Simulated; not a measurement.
**P_O in ZnO (P6_3mc), charge 0**

One charge state (0) of a substitutional impurity in ZnO (P6_3mc), run in a cell of 72 host atoms with 1 O taken out and 1 P put in.

Program: an electronic-structure code. Level of theory: plane-wave PAW DFT, r2SCAN; relaxation and single points of a defect supercell. Results are calculated unless marked as measured.

## (1) Set-up

The cell holds 72 atoms: 36 Zn, 35 O and 1 P. Cell: a = 9.705 Å, b = 9.705 Å, c = 10.424 Å, α = 90.0°, β = 90.0°, γ = 120.0°. It derives from ZnO (space group P6_3mc). Nearest the centre at fractional (0.556, 0.444, 0.440): P35 at 0.00 Å, Zn30 at 1.97 Å, Zn62 at 1.97 Å, Zn38 at 1.97 Å, Zn33 at 1.98 Å, O32 at 3.21 Å, O28 at 3.21 Å, O64 at 3.21 Å.

Screening for the image-charge correction: ε∞ = (5.30, 5.30, 5.34), ε0 = (10.07, 10.07, 10.93), from a response run on this crystal (DFPT, PBEsol) at that run's own cell.

The cell's shortest repeat is 9.7 Å.

The total moment is held at 1 μB.

## (2) Relaxation, r2SCAN

Each atom starts 0.05 Å or so off its site in a random direction: a symmetric start keeps its symmetry, and would miss off-centre moves and Jahn–Teller distortions. Forces are taken at one point at (¼, ¼, ¼). The electron count is odd, so at least one spin is unpaired; this run locks the moment at 1 μB.

Contents of q0_M1.relax/input.yaml:

```yaml
crystal:
  lattice:
    - [9.70468648, 0.0, 0.0]
    - [-4.85234324, 8.40450503, 0.0]
    - [0.0, 0.0, 10.424417]
  atoms:
    - { symbol: Zn, position: [0.22222222, 0.11111111, 0.25020876] }
    - { symbol: Zn, position: [0.11111111, 0.22222222, 0.00020876] }
    - { symbol: O, position: [0.22222222, 0.11111111, 0.43994624] }
    - { symbol: O, position: [0.11111111, 0.22222222, 0.18994624] }
    - { symbol: Zn, position: [0.22222222, 0.11111111, 0.75020876] }
    - { symbol: Zn, position: [0.11111111, 0.22222222, 0.50020876] }
    - { symbol: O, position: [0.22222222, 0.11111111, 0.93994624] }
    - { symbol: O, position: [0.11111111, 0.22222222, 0.68994624] }
    - { symbol: Zn, position: [0.22222222, 0.44444444, 0.25020876] }
    - { symbol: Zn, position: [0.11111111, 0.55555556, 0.00020876] }
    - { symbol: O, position: [0.22222222, 0.44444444, 0.43994624] }
    - { symbol: O, position: [0.11111111, 0.55555556, 0.18994624] }
    - { symbol: Zn, position: [0.22222222, 0.44444444, 0.75020876] }
    - { symbol: Zn, position: [0.11111111, 0.55555556, 0.50020876] }
    - { symbol: O, position: [0.22222222, 0.44444444, 0.93994624] }
    - { symbol: O, position: [0.11111111, 0.55555556, 0.68994624] }
    - { symbol: Zn, position: [0.22222222, 0.77777778, 0.25020876] }
    - { symbol: Zn, position: [0.11111111, 0.88888889, 0.00020876] }
    - { symbol: O, position: [0.22222222, 0.77777778, 0.43994624] }
    - { symbol: O, position: [0.11111111, 0.88888889, 0.18994624] }
    - { symbol: Zn, position: [0.22222222, 0.77777778, 0.75020876] }
    - { symbol: Zn, position: [0.11111111, 0.88888889, 0.50020876] }
    - { symbol: O, position: [0.22222222, 0.77777778, 0.93994624] }
    - { symbol: O, position: [0.11111111, 0.88888889, 0.68994624] }
    - { symbol: Zn, position: [0.55555556, 0.11111111, 0.25020876] }
    - { symbol: Zn, position: [0.44444444, 0.22222222, 0.00020876] }
    - { symbol: O, position: [0.55555556, 0.11111111, 0.43994624] }
    - { symbol: O, position: [0.44444444, 0.22222222, 0.18994624] }
    - { symbol: Zn, position: [0.55555556, 0.11111111, 0.75020876] }
    - { symbol: Zn, position: [0.44444444, 0.22222222, 0.50020876] }
    - { symbol: O, position: [0.55555556, 0.11111111, 0.93994624] }
    - { symbol: O, position: [0.44444444, 0.22222222, 0.68994624] }
    - { symbol: Zn, position: [0.55555556, 0.44444444, 0.25020876] }
    - { symbol: Zn, position: [0.44444444, 0.55555556, 0.00020876] }
    - { symbol: P, position: [0.55555556, 0.44444444, 0.43994624] }
    - { symbol: O, position: [0.44444444, 0.55555556, 0.18994624] }
    - { symbol: Zn, position: [0.55555556, 0.44444444, 0.75020876] }
    - { symbol: Zn, position: [0.44444444, 0.55555556, 0.50020876] }
    - { symbol: O, position: [0.55555556, 0.44444444, 0.93994624] }
    - { symbol: O, position: [0.44444444, 0.55555556, 0.68994624] }
    - { symbol: Zn, position: [0.55555556, 0.77777778, 0.25020876] }
    - { symbol: Zn, position: [0.44444444, 0.88888889, 0.00020876] }
    - { symbol: O, position: [0.55555556, 0.77777778, 0.43994624] }
    - { symbol: O, position: [0.44444444, 0.88888889, 0.18994624] }
    - { symbol: Zn, position: [0.55555556, 0.77777778, 0.75020876] }
    - { symbol: Zn, position: [0.44444444, 0.88888889, 0.50020876] }
    - { symbol: O, position: [0.55555556, 0.77777778, 0.93994624] }
    - { symbol: O, position: [0.44444444, 0.88888889, 0.68994624] }
    - { symbol: Zn, position: [0.88888889, 0.11111111, 0.25020876] }
    - { symbol: Zn, position: [0.77777778, 0.22222222, 0.00020876] }
    - { symbol: O, position: [0.88888889, 0.11111111, 0.43994624] }
    - { symbol: O, position: [0.77777778, 0.22222222, 0.18994624] }
    - { symbol: Zn, position: [0.88888889, 0.11111111, 0.75020876] }
    - { symbol: Zn, position: [0.77777778, 0.22222222, 0.50020876] }
    - { symbol: O, position: [0.88888889, 0.11111111, 0.93994624] }
    - { symbol: O, position: [0.77777778, 0.22222222, 0.68994624] }
    - { symbol: Zn, position: [0.88888889, 0.44444444, 0.25020876] }
    - { symbol: Zn, position: [0.77777778, 0.55555556, 0.00020876] }
    - { symbol: O, position: [0.88888889, 0.44444444, 0.43994624] }
    - { symbol: O, position: [0.77777778, 0.55555556, 0.18994624] }
    - { symbol: Zn, position: [0.88888889, 0.44444444, 0.75020876] }
    - { symbol: Zn, position: [0.77777778, 0.55555556, 0.50020876] }
    - { symbol: O, position: [0.88888889, 0.44444444, 0.93994624] }
    - { symbol: O, position: [0.77777778, 0.55555556, 0.68994624] }
    - { symbol: Zn, position: [0.88888889, 0.77777778, 0.25020876] }
    - { symbol: Zn, position: [0.77777778, 0.88888889, 0.00020876] }
    - { symbol: O, position: [0.88888889, 0.77777778, 0.43994624] }
    - { symbol: O, position: [0.77777778, 0.88888889, 0.18994624] }
    - { symbol: Zn, position: [0.88888889, 0.77777778, 0.75020876] }
    - { symbol: Zn, position: [0.77777778, 0.88888889, 0.50020876] }
    - { symbol: O, position: [0.88888889, 0.77777778, 0.93994624] }
    - { symbol: O, position: [0.77777778, 0.88888889, 0.68994624] }
  host:
    repeats: [3, 3, 2]
    atoms:
      - { symbol: Zn, position: [0.66666667, 0.33333333, 0.50041752] }
      - { symbol: Zn, position: [0.33333333, 0.66666667, 0.00041752] }
      - { symbol: O, position: [0.66666667, 0.33333333, 0.87989248] }
      - { symbol: O, position: [0.33333333, 0.66666667, 0.37989248] }
basis:
  ecutwfc: 500
  xc_grid: 2
hamiltonian:
  xc: r2scan
  pseudopotentials: { kind: paw, paw: { folder: soft_1 } }
kpoints:
  mp_grid: { grid: [1, 1, 1], shift: [0.25, 0.25, 0.25] }
magnetization:
  spin_polarized: true
  initial_magnetization: 1
  spin_locking: { lock_magnetization: hard }
scf:
  occupations: { method: fixed }
  max_iter: 60
output:
  forces: true
  charged_corrections:
    epsilon: [5.3, 5.3, 5.34]
    static_epsilon: [10.07, 10.07, 10.93]
    defect_position: [0.555556, 0.444444, 0.439946]
relax:
  f_tol: 0.02
  max_steps: 80
  random_displacement: { amplitude: 0.05, seed: 9655 }
checkpoint:
  write: "../q0_M1.relax.run"
  compress: false
  write_wavefunctions: true
  write_every: 100000
```

Started as:

```sh
> dft run input.yaml --threads 8 --pin off --max-ram 15073MiB --backend cpu --events-out ev --progress --plain --runs-dir out
```

Numbers of over 12 decimals in the logs are rounded to 6 here.

What it wrote:

```text
[... repeated set-up lines and file paths are left out, and long positions are rounded to six places ...]
Warning: This run holds its total moment fixed (magnetization.spin_locking.lock_magnetization: hard) and mixes its density by anderson or broyden (scf.mixing.algorithm, typed or taken by auto). [...]
Engine: dft, aarch64-unknown-linux-gnu
Pseudopotentials: kind: paw
Pseudopotential: Zn, paw, valence charge 12, recommended cutoff 500 eV (meta_gga), soft_1/Zn.paw
Pseudopotential: O, paw, valence charge 6, recommended cutoff 500 eV (meta_gga), soft_1/O.paw
Pseudopotential: P, paw, valence charge 5, recommended cutoff 500 eV (meta_gga), soft_1/P.paw
Functional definition: r2SCAN
  parameter k0 = 0.174
  parameter k1 = 0.065
  parameter a1 = 4.9479
  exchange = r2scan_x(k0 = k0, k1 = k1, a1 = a1)
  correlation = r2scan_c
Crystal: 72 atoms, lattice volume = 850.248 Å³
Basis set: ecut = 500 eV, 21561 PW (Γ), exchange–correlation on 144×144×160 points (8 copies of the dense FFT grid, shifted against one another)
Bands: 396, of which v1, the nominal top of the filled ones, is band 324 counted from 1 (323 counted from 0)
Symmetry: 1 space group operations
k-points: 1
Non-local potential: Zn, projectors of the file, l = 0: 2, l = 1: 2, l = 2: 3, l = 3: 1
Non-local potential: O, projectors of the file, l = 0: 2, l = 1: 2, l = 2: 1
Non-local potential: P, projectors of the file, l = 0: 2, l = 1: 2, l = 2: 1
PAW form: soft (Blöchl's): semilocal exchange-correlation on the pseudo side does not see the compensation charge
PAW frozen core: Zn, regenerated for the run's functional (the file was generated under x = pbe(κ = 0.804, μ = 0.219515), c = pbe(β = 0.066725))
PAW frozen core: O, regenerated for the run's functional (the file was generated under x = pbe(κ = 0.804, μ = 0.219515), c = pbe(β = 0.066725))
PAW frozen core: P, regenerated for the run's functional (the file was generated under x = pbe(κ = 0.804, μ = 0.219515), c = pbe(β = 0.066725))
PAW one-centre angular grid: Zn, 590 points (default); XC on 160 Gauss nodes
PAW one-centre angular grid: O, 302 points (default); XC on 160 Gauss nodes
PAW one-centre angular grid: P, 302 points (default); XC on 160 Gauss nodes
Initial density: superposition of atomic densities (chi_scale 0.1, normalization cell, long waves kept (reshape's long-wave potential 0.39 eV rms))
Starting moments: Σ|m| = 1 μB on 72 of 72 sites
Initial wavefunctions: pseudopotential atomic-orbital guess
Functional: x = r2scan, c = r2scan; τ floored in thin density (d = 2e-4 eV/Å³)
SCF iter   1: F=—  HF=-140422.511890 eV  |F-HF|=—  |Δ(HF+E_count)|=         —  Δρ=6.23e-2 (↑6.06e-2 ↓6.23e-2)  dr2=8.10e1  dr2_τ=3.84e-1  dr2_m=5.23e-2  M=1.000 μB ∫|m|=1.063 μB  β_m=1.20  ethr=3.10e-3  ⟨swp⟩=5.0  Hψ=3312  notcnv=0  defer=138
preconditioner: auto → Resta (q_TF=auto, 2.607 Å⁻¹)  ε∞=5.8  [insulator: Δε(μ)=0.092 eV  Ē_g=14.710 eV  n_scr=242 (ndim 8)  ℏωp=32.4 eV  f_vac=0.000  ε∞_Penn≈5.8]
spin=Collinear: Resta preconditioning applied to the charge; magnetization (m = ρ↑ − ρ↓) channel mixes plain (no charge-response kernel on spin).
SCF iter   2: F=—  HF=-140406.154067 eV  |F-HF|=—  |Δ(HF+E_count)|=    1.64e1  Δρ=3.29e-2 (↑3.29e-2 ↓3.22e-2)  dr2=2.88e1  dr2_τ=8.92e-2  dr2_m=1.66e-2  M=1.000 μB ∫|m|=1.196 μB  β_m=1.20  ethr=3.10e-3  ⟨swp⟩=2.0  Hψ=1449  notcnv=0  defer=137  κ⁻¹=1.0e0(r=1)
SCF iter   3: F=—  HF=-140402.521943 eV  |F-HF|=—  |Δ(HF+E_count)|=    3.63e0  Δρ=1.01e-2 (↑9.06e-3 ↓1.01e-2)  dr2=3.40e0  dr2_τ=1.64e-2  dr2_m=5.03e-2  M=1.000 μB ∫|m|=1.287 μB  β_m=1.20  ethr=3.10e-3  ⟨swp⟩=2.5  Hψ=1455  notcnv=0  defer=138  κ⁻¹=3.8e-2(r=2)
SCF iter   4: F=—  HF=-140402.031504 eV  |F-HF|=—  |Δ(HF+E_count)|=   4.90e-1  Δρ=5.80e-3 (↑5.80e-3 ↓5.54e-3)  dr2=1.03e0  dr2_τ=9.44e-3  dr2_m=1.71e-2  M=1.000 μB ∫|m|=1.215 μB  β_m=1.20  ethr=5.26e-4  ⟨swp⟩=4.0  Hψ=1775  notcnv=0  defer=141  κ⁻¹=1.8e-2(r=3)
SCF iter   5: F=—  HF=-140402.247052 eV  |F-HF|=—  |Δ(HF+E_count)|=   2.16e-1  Δρ=3.99e-3 (↑3.88e-3 ↓3.99e-3)  dr2=3.07e-1  dr2_τ=2.73e-3  dr2_m=4.21e-3  M=1.000 μB ∫|m|=1.218 μB  β_m=1.20  ethr=1.59e-4  ⟨swp⟩=2.5  Hψ=1242  notcnv=0  defer=141  κ⁻¹=4.3e-3(r=4)
SCF iter   6: F=—  HF=-140402.413135 eV  |F-HF|=—  |Δ(HF+E_count)|=   1.66e-1  Δρ=2.42e-3 (↑2.42e-3 ↓2.30e-3)  dr2=1.08e-1  dr2_τ=9.74e-4  dr2_m=1.11e-3  M=1.000 μB ∫|m|=1.167 μB  β_m=1.20  ethr=4.74e-5  ⟨swp⟩=2.5  Hψ=1244  notcnv=0  defer=141  κ⁻¹=1.3e-3(r=5)
SCF iter   7: F=—  HF=-140402.457187 eV  |F-HF|=—  |Δ(HF+E_count)|=   4.41e-2  Δρ=1.23e-3 (↑1.08e-3 ↓1.23e-3)  dr2=2.90e-2  dr2_τ=1.89e-4  dr2_m=2.35e-4  M=1.000 μB ∫|m|=1.139 μB  β_m=1.20  ethr=1.67e-5  ⟨swp⟩=3.0  Hψ=1352  notcnv=0  defer=141  κ⁻¹=2.6e-4(r=6)
SCF iter   8: F=—  HF=-140402.444659 eV  |F-HF|=—  |Δ(HF+E_count)|=   1.25e-2  Δρ=4.70e-4 (↑4.01e-4 ↓4.70e-4)  dr2=5.01e-3  dr2_τ=5.91e-5  dr2_m=1.68e-4  M=1.000 μB ∫|m|=1.143 μB  β_m=1.20  ethr=4.49e-6  ⟨swp⟩=2.5  Hψ=1344  notcnv=0  defer=141  κ⁻¹=8.2e-5(r=7)
SCF iter   9: F=—  HF=-140402.446880 eV  |F-HF|=—  |Δ(HF+E_count)|=   2.22e-3  Δρ=3.63e-4 (↑2.65e-4 ↓3.63e-4)  dr2=2.09e-3  dr2_τ=1.73e-5  dr2_m=7.44e-5  M=1.000 μB ∫|m|=1.144 μB  β_m=1.20  ethr=7.74e-7  ⟨swp⟩=3.0  Hψ=1567  notcnv=0  defer=141  κ⁻¹=1.1e-5(r=8)
SCF iter  10: F=—  HF=-140402.448741 eV  |F-HF|=—  |Δ(HF+E_count)|=   1.86e-3  Δρ=2.54e-4 (↑2.04e-4 ↓2.54e-4)  dr2=1.31e-3  dr2_τ=8.48e-6  dr2_m=1.54e-5  M=1.000 μB ∫|m|=1.142 μB  β_m=1.20  ethr=3.22e-7  ⟨swp⟩=2.5  Hψ=1532  notcnv=0  defer=141  κ⁻¹=6.0e-6(r=8)
SCF iter  11: F=—  HF=-140402.449811 eV  |F-HF|=—  |Δ(HF+E_count)|=   1.07e-3  Δρ=1.11e-4 (↑1.11e-4 ↓1.01e-4)  dr2=2.46e-4  dr2_τ=2.88e-6  dr2_m=7.58e-6  M=1.000 μB ∫|m|=1.144 μB  β_m=1.20  ethr=2.02e-7  ⟨swp⟩=3.0  Hψ=1816  notcnv=0  defer=141  κ⁻¹=4.0e-5(r=8)
SCF iter  12: F=—  HF=-140402.450068 eV  |F-HF|=—  |Δ(HF+E_count)|=   2.57e-4  Δρ=8.01e-5 (↑5.60e-5 ↓8.01e-5)  dr2=8.12e-5  dr2_τ=9.35e-7  dr2_m=6.05e-6  M=1.000 μB ∫|m|=1.144 μB  β_m=1.20  ethr=3.80e-8  ⟨swp⟩=2.5  Hψ=1263  notcnv=0  defer=141  κ⁻¹=5.1e-5(r=8)
SCF iter  13: F=—  HF=-140402.450104 eV  |F-HF|=—  |Δ(HF+E_count)|=   3.60e-5  Δρ=6.12e-5 (↑4.62e-5 ↓6.12e-5)  dr2=6.19e-5  dr2_τ=4.16e-7  dr2_m=2.03e-6  M=1.000 μB ∫|m|=1.144 μB  β_m=1.20  ethr=1.25e-8  ⟨swp⟩=3.0  Hψ=1839  notcnv=0  defer=141  κ⁻¹=4.1e-5(r=8)
SCF iter  14: F=—  HF=-140402.450134 eV  |F-HF|=—  |Δ(HF+E_count)|=   3.02e-5  Δρ=3.61e-5 (↑3.25e-5 ↓3.61e-5)  dr2=2.84e-5  dr2_τ=1.34e-7  dr2_m=2.83e-7  M=1.000 μB ∫|m|=1.144 μB  β_m=1.20  ethr=9.56e-9  ⟨swp⟩=3.0  Hψ=1555  notcnv=0  defer=141  κ⁻¹=4.6e-5(r=8)
[...]
relax step   1: F+E_penalty+E_count = -140402.45014221 eV  Δ(F+E_penalty+E_count) = +0.000e0 eV  max|allowed force component| = 5.323e0 eV/Å  Δτ_max = 0.0000 Å  (16 SCF iters, dr2 threshold 1.00e-5 eV, accepted)
[... the SCF cycles and remarks between the steps are left out from here to the last step ...]
relax step   2: F+E_penalty+E_count = -140405.26712275 eV  Δ(F+E_penalty+E_count) = -2.817e0 eV  max|allowed force component| = 1.293e0 eV/Å  Δτ_max = 0.1844 Å  (9 SCF iters, dr2 threshold 1.00e-4 eV, accepted)
relax step   3: F+E_penalty+E_count = -140406.01456873 eV  Δ(F+E_penalty+E_count) = -7.474e-1 eV  max|allowed force component| = 2.384e-1 eV/Å  Δτ_max = 0.1867 Å  (9 SCF iters, dr2 threshold 1.00e-4 eV, accepted)
relax step   4: F+E_penalty+E_count = -140406.03851920 eV  Δ(F+E_penalty+E_count) = -2.395e-2 eV  max|allowed force component| = 2.931e-1 eV/Å  Δτ_max = 0.1566 Å  (14 SCF iters, dr2 threshold 3.55e-6 eV, accepted)
relax step   5: F+E_penalty+E_count = -140405.98183625 eV  Δ(F+E_penalty+E_count) = +5.668e-2 eV  max|allowed force component| = 5.227e-1 eV/Å  Δτ_max = 0.2000 Å  (10 SCF iters, dr2 threshold 5.37e-6 eV, rejected (line search))
relax step   6: F+E_penalty+E_count = -140406.07941059 eV  Δ(F+E_penalty+E_count) = -4.089e-2 eV  max|allowed force component| = 7.364e-2 eV/Å  Δτ_max = 0.0664 Å  (13 SCF iters, accepted)
relax step   7: F+E_penalty+E_count = -140406.07990064 eV  Δ(F+E_penalty+E_count) = -4.900e-4 eV  max|allowed force component| = 8.130e-2 eV/Å  Δτ_max = 0.0295 Å  (11 SCF iters, accepted)
relax step   8: F+E_penalty+E_count = -140406.08304612 eV  Δ(F+E_penalty+E_count) = -3.145e-3 eV  max|allowed force component| = 1.043e-2 eV/Å  Δτ_max = 0.0162 Å  (10 SCF iters, dr2 threshold 4.17e-7 eV, accepted)
iter 1 solved again at ethr=4.67e-12 eV; its pass at ethr=3.10e-3 eV (dr2=3.02e-8 eV) is discarded
SCF iter   1: F=—  HF=-140406.083046 eV  |F-HF|=—  |Δ(HF+E_count)|=         —  Δρ=1.28e-6 (↑9.94e-7 ↓1.28e-6)  dr2=3.01e-8  dr2_τ=1.78e-10  dr2_m=8.04e-10  M=1.000 μB ∫|m|=1.155 μB  β_m=1.20  ethr=4.67e-12  ⟨swp⟩=3.0  Hψ=2694  notcnv=0  defer=138
SCF iter   2: F=-140406.083046 eV  HF=-140406.083046 eV  |F-HF|=3.43e-9  |Δ(HF+E_count)|=   1.34e-8  Δρ=1.05e-6 (↑8.13e-7 ↓1.05e-6)  dr2=2.43e-8  dr2_τ=9.93e-11  dr2_m=3.21e-10  M=1.000 μB ∫|m|=1.155 μB  ethr=4.66e-12  ⟨swp⟩=1.5  Hψ=2038  notcnv=0
SCF 9 converged in 2 iterations: F = -140406.083046 eV  dr2 = 2.43e-8
relax step   9: F+E_penalty+E_count = -140406.08304612 eV  Δ(F+E_penalty+E_count) = -2.561e-9 eV  max|allowed force component| = 1.041e-2 eV/Å  Δτ_max = 0.0000 Å  (2 SCF iters, accepted)
NSCF: frozen V_eff on 1 k-points
the band table was solved once a step of the walk had ended and its energy, with any forces and stress, was formed, with the checks that follow a solve (3082 applications of the Hamiltonian). They found nothing against the state; [...]
iter 1 solved again at ethr=3.77e-12 eV; its pass at ethr=3.10e-3 eV (dr2=2.44e-8 eV) is discarded
SCF iter   1: F=—  HF=-140406.083046 eV  |F-HF|=—  |Δ(HF+E_count)|=         —  Δρ=1.05e-6 (↑8.12e-7 ↓1.05e-6)  dr2=2.43e-8  dr2_τ=9.92e-11  dr2_m=3.23e-10  M=1.000 μB ∫|m|=1.155 μB  β_m=1.20  ethr=3.77e-12  ⟨swp⟩=3.0  Hψ=2950  notcnv=0
SCF iter   2: F=-140406.083046 eV  HF=-140406.083046 eV  |F-HF|=8.73e-10  |Δ(HF+E_count)|=   6.20e-9  Δρ=8.31e-7 (↑6.80e-7 ↓8.31e-7)  dr2=1.85e-8  dr2_τ=5.90e-11  dr2_m=1.16e-10  M=1.000 μB ∫|m|=1.155 μB  ethr=3.76e-12  ⟨swp⟩=3.0  Hψ=2023  notcnv=0
SCF 10 converged in 2 iterations: F = -140406.083046 eV  dr2 = 1.85e-8
NSCF: frozen V_eff on 1 k-points
the band table was solved once a step of the walk had ended and its energy, with any forces and stress, was formed, with the checks that follow a solve (2235 applications of the Hamiltonian). They found nothing against the state; [...]
SCF converged after 2 iterations
Stability not checked: this state was not tested for a lower state beside it, because the mixer in use, unlike msr1, does not test its closes by its own steps (another_mixer; see scf.mixing.algorithm and scf.lower_state_search)
Magnetization: 1.0000 μB (324.0000 up, 323.0000 down)
Absolute magnetization: 1.1633 μB (∫|ρ↑−ρ↓|, with the PAW one-centre terms)
Spin contamination: 0.0058 ħ² per cell (⟨S²⟩ above its minimum at these occupations)
Per-site moments (μB) at R_I (Å): [(0.00029722, 0.810066), (5.999366080932338e-5, 0.810133), (0.000697644, 0.796382), [... 69 left out ...]
Free energy (F): -140406.083046 eV
Harris-Foulkes:  -140406.083046 eV  (|F-HF|=8.73e-10)
Internal energy: -140406.083046 eV  (E = F + TS)
E sigma→0 (E₀):  -140406.083046 eV
Fermi energy:    7.513758 (↑ 7.409903, ↓ 7.513758) eV
--- Per-component energies (eV) ---
  E_band       = 943.049348
  E_kinetic    = 11255.111567
  E_local      = -80075.030141  (includes V_loc(G=0)·N_el)
  E_nonlocal   = 31783.492115
  E_hartree    = 30267.863220
  E_xc         = -5048.962603
  E_vxc        = -5458.704920  (∫ρ·V_xc dr)
  E_paw        = -75400.738725  (= ΣΔE_a)
  E_vpaw       = -17417.416706  (= ΣTr[D̂ρ^β])
  E_aug_tail   = 0.011292  (compensation charges beyond the density's cutoff)
  E_vtau       = 319.862077  (kinetic-family band-sum trace: ∫τ·v_τ [+ j·A + Jᵃ·Aᵃ] dr)
  E_ewald      = -53180.046783
  E_core_change = -7.782989  (= ΣΔE_core)
  E_smearing   = -0.000000  (= −TS)
  E_closure    = 0.000000  (closes the sum)
  Σ components = -140406.083046   (vs F -140406.083046, Δ=0.00e0)
--- Forces (eV/Å), atoms counted from 1 ---
  atom   1  Zn     0.00170606     0.00017167     0.00032510
  atom   2  Zn    -0.00054482     0.00053127    -0.00002841
  [... 25 atoms left out ...]
  atom  28  O     -0.00137696    -0.00118907    -0.00045739
  [... 1 atom left out ...]
  atom  30  Zn    -0.00224695     0.01042626     0.00156453
  [... 1 atom left out ...]
  atom  32  O     -0.00093081    -0.00185963     0.00263987
  atom  33  Zn    -0.00119882     0.00017008     0.00100089
  [... 1 atom left out ...]
  atom  35  P      0.00145631    -0.00672397     0.00214363
  [... 2 atoms left out ...]
  atom  38  Zn    -0.00101169     0.00300052    -0.00007188
  [... 1 atom left out ...]
  atom  40  O      0.00135803    -0.00136203    -0.00235392
  [... 19 atoms left out ...]
  atom  60  O      0.00166100     0.00333443    -0.00377012
  [... 1 atom left out ...]
  atom  62  Zn    -0.00436912     0.00202174     0.00537712
  [... 1 atom left out ...]
  atom  64  O      0.00051889     0.00079848    -0.00092089
  [... 8 atoms left out ...]
  max |Σ_I F_I| component: 2.05e-3 eV/Å
--- Band table (eV) ---
  k-point 0 ↑: bands = ["-12.0267", "-11.9197", "-11.8767", "-11.8364", [... 388 left out ...] "17.6428", "17.6779", "17.8582", "17.9282"]
  k-point 0 ↓: bands = ["-12.0086", "-11.8919", "-11.8642", "-11.8135", [... 388 left out ...] "17.6961", "17.7217", "17.8878", "17.9372"]
--- Relaxed structure (9 steps of the walk, 8 accepted, 0 SCFs on fresh bases) ---
  F+E_penalty+E_count = -140406.08304612 eV   max|allowed force component| = 1.041e-2 eV/Å
  atoms:
    - { symbol: Zn, position: [0.225117, 0.111182, 0.248712] }
    - { symbol: Zn, position: [0.109137, 0.220796, 0.003512] }
    [... 25 atoms left out ...]
    - { symbol: O, position: [0.440305, 0.212676, 0.175520] }
    [... 1 atom left out ...]
    - { symbol: Zn, position: [0.423615, 0.196284, 0.508975] }
    [... 1 atom left out ...]
    - { symbol: O, position: [0.440388, 0.214611, 0.697324] }
    - { symbol: Zn, position: [0.559296, 0.440451, 0.220358] }
    [... 1 atom left out ...]
    - { symbol: P, position: [0.554133, 0.445046, 0.434529] }
    [... 2 atoms left out ...]
    - { symbol: Zn, position: [0.429712, 0.568961, 0.517562] }
    [... 1 atom left out ...]
    - { symbol: O, position: [0.440337, 0.559171, 0.703268] }
    [... 19 atoms left out ...]
    - { symbol: O, position: [0.786988, 0.559364, 0.175438] }
    [... 1 atom left out ...]
    - { symbol: Zn, position: [0.802696, 0.575257, 0.508610] }
    [... 1 atom left out ...]
    - { symbol: O, position: [0.785052, 0.559249, 0.697246] }
    [... 8 atoms left out ...]
```

It took 7.6 min on 8 threads of Arm Neoverse V1, shared host; peak memory 5.1 GiB; 59 min of CPU time.

(Part 1 of 2 ends here.)

[Logs are printed without paths, hosts, clocks, repeated set-up lines and the standing remarks that a program may print on its own settings, such as how far it seeks lower states.]

[Hosts, paths, dates, database ids (printed as entryN), source tags and the programs' standing remarks are cut or masked in the printed files.]

[A defect's name tells the site on which it was built; relaxed atoms can leave that site.]

[For some hosts the program warned that the k-mesh of the response run may be too coarse for force constants and the static dielectric constant; such warnings are not shown here.]
